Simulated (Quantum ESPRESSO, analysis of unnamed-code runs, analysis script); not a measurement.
Computed results, one entry a study.

Ge_Al in AlN (P6_3mc): levels and formation energies (Quantum ESPRESSO). The cell holds 72 atoms: 35 Al, 36 N and 1 Ge. Cell: a = 9.345 Å, b = 9.345 Å, c = 9.978 Å, α = 90.0°, β = 90.0°, γ = 120.0°. It derives from AlN (space group P6_3mc). Nearest the centre at fractional (0.444, 0.556, 0.500): Ge34 at 0.05 Å, N11 at 1.94 Å, N43 at 2.01 Å, N35 at 2.01 Å, N40 at 2.10 Å, N36 at 3.09 Å, Al9 at 3.10 Å, Al2 at 3.12 Å. The calculation used Quantum ESPRESSO plane-wave DFT, PBEsol, GBRV 1.5 PBEsol potentials; relaxation of all atoms of a defect supercell (and 2 further levels or steps) in Quantum ESPRESSO 7.5 and analysis script, with k points one point (1/4, 1/4, 1/4), cutoff 544.228 eV, 154 bands, valence N: 5.0, Al: 3.0, Ge: 14.0 e, potential kinds N: us, Al: us, Ge: us, pp set GBRV 1.5 PBEsol, ecut scale 0.9, cell from relaxed with Quantum ESPRESSO at this level in an earlier run in one of its runs. The gap of the host is 4.08 eV. The formation energy at charge plus 1, Fermi level at the valence top, the exchanged atoms from their elements is 0.68 eV. It took 2 runs, 8.9 min in all on 2 MPI ranks of Intel Xeon Platinum 8488C (Sapphire Rapids), shared host (the runs of this entry). With Quantum ESPRESSO, Ge_Al has no stable level inside the gap between charges 0 and +1 (the lowest state changes at (+1/0) 4.15 eV), in a gap of 4.08 eV. The largest correction, 0.361 eV at charge +1, is 0.261 eV from the point charge and 0.101 eV from the shift. The program's warnings: the system is metallic, specify occupations. Of the steps between neighbouring charges, (+1/0) (4.15 eV) lies outside the gap. Where such a step puts a carrier into a host band, it costs more at these k-points than at the band edge (no band-filling term is applied), and its value means little; where the carrier stays bound, the too small gap or a large relaxation puts the step outside. What this leaves open: one k-point off the zone centre stands for the whole zone; PBEsol makes the gap too small and tends to spread out bound carriers.

[Hosts, paths, dates, database ids (printed as entryN), source tags and the programs' standing remarks are cut or masked in the printed files.]
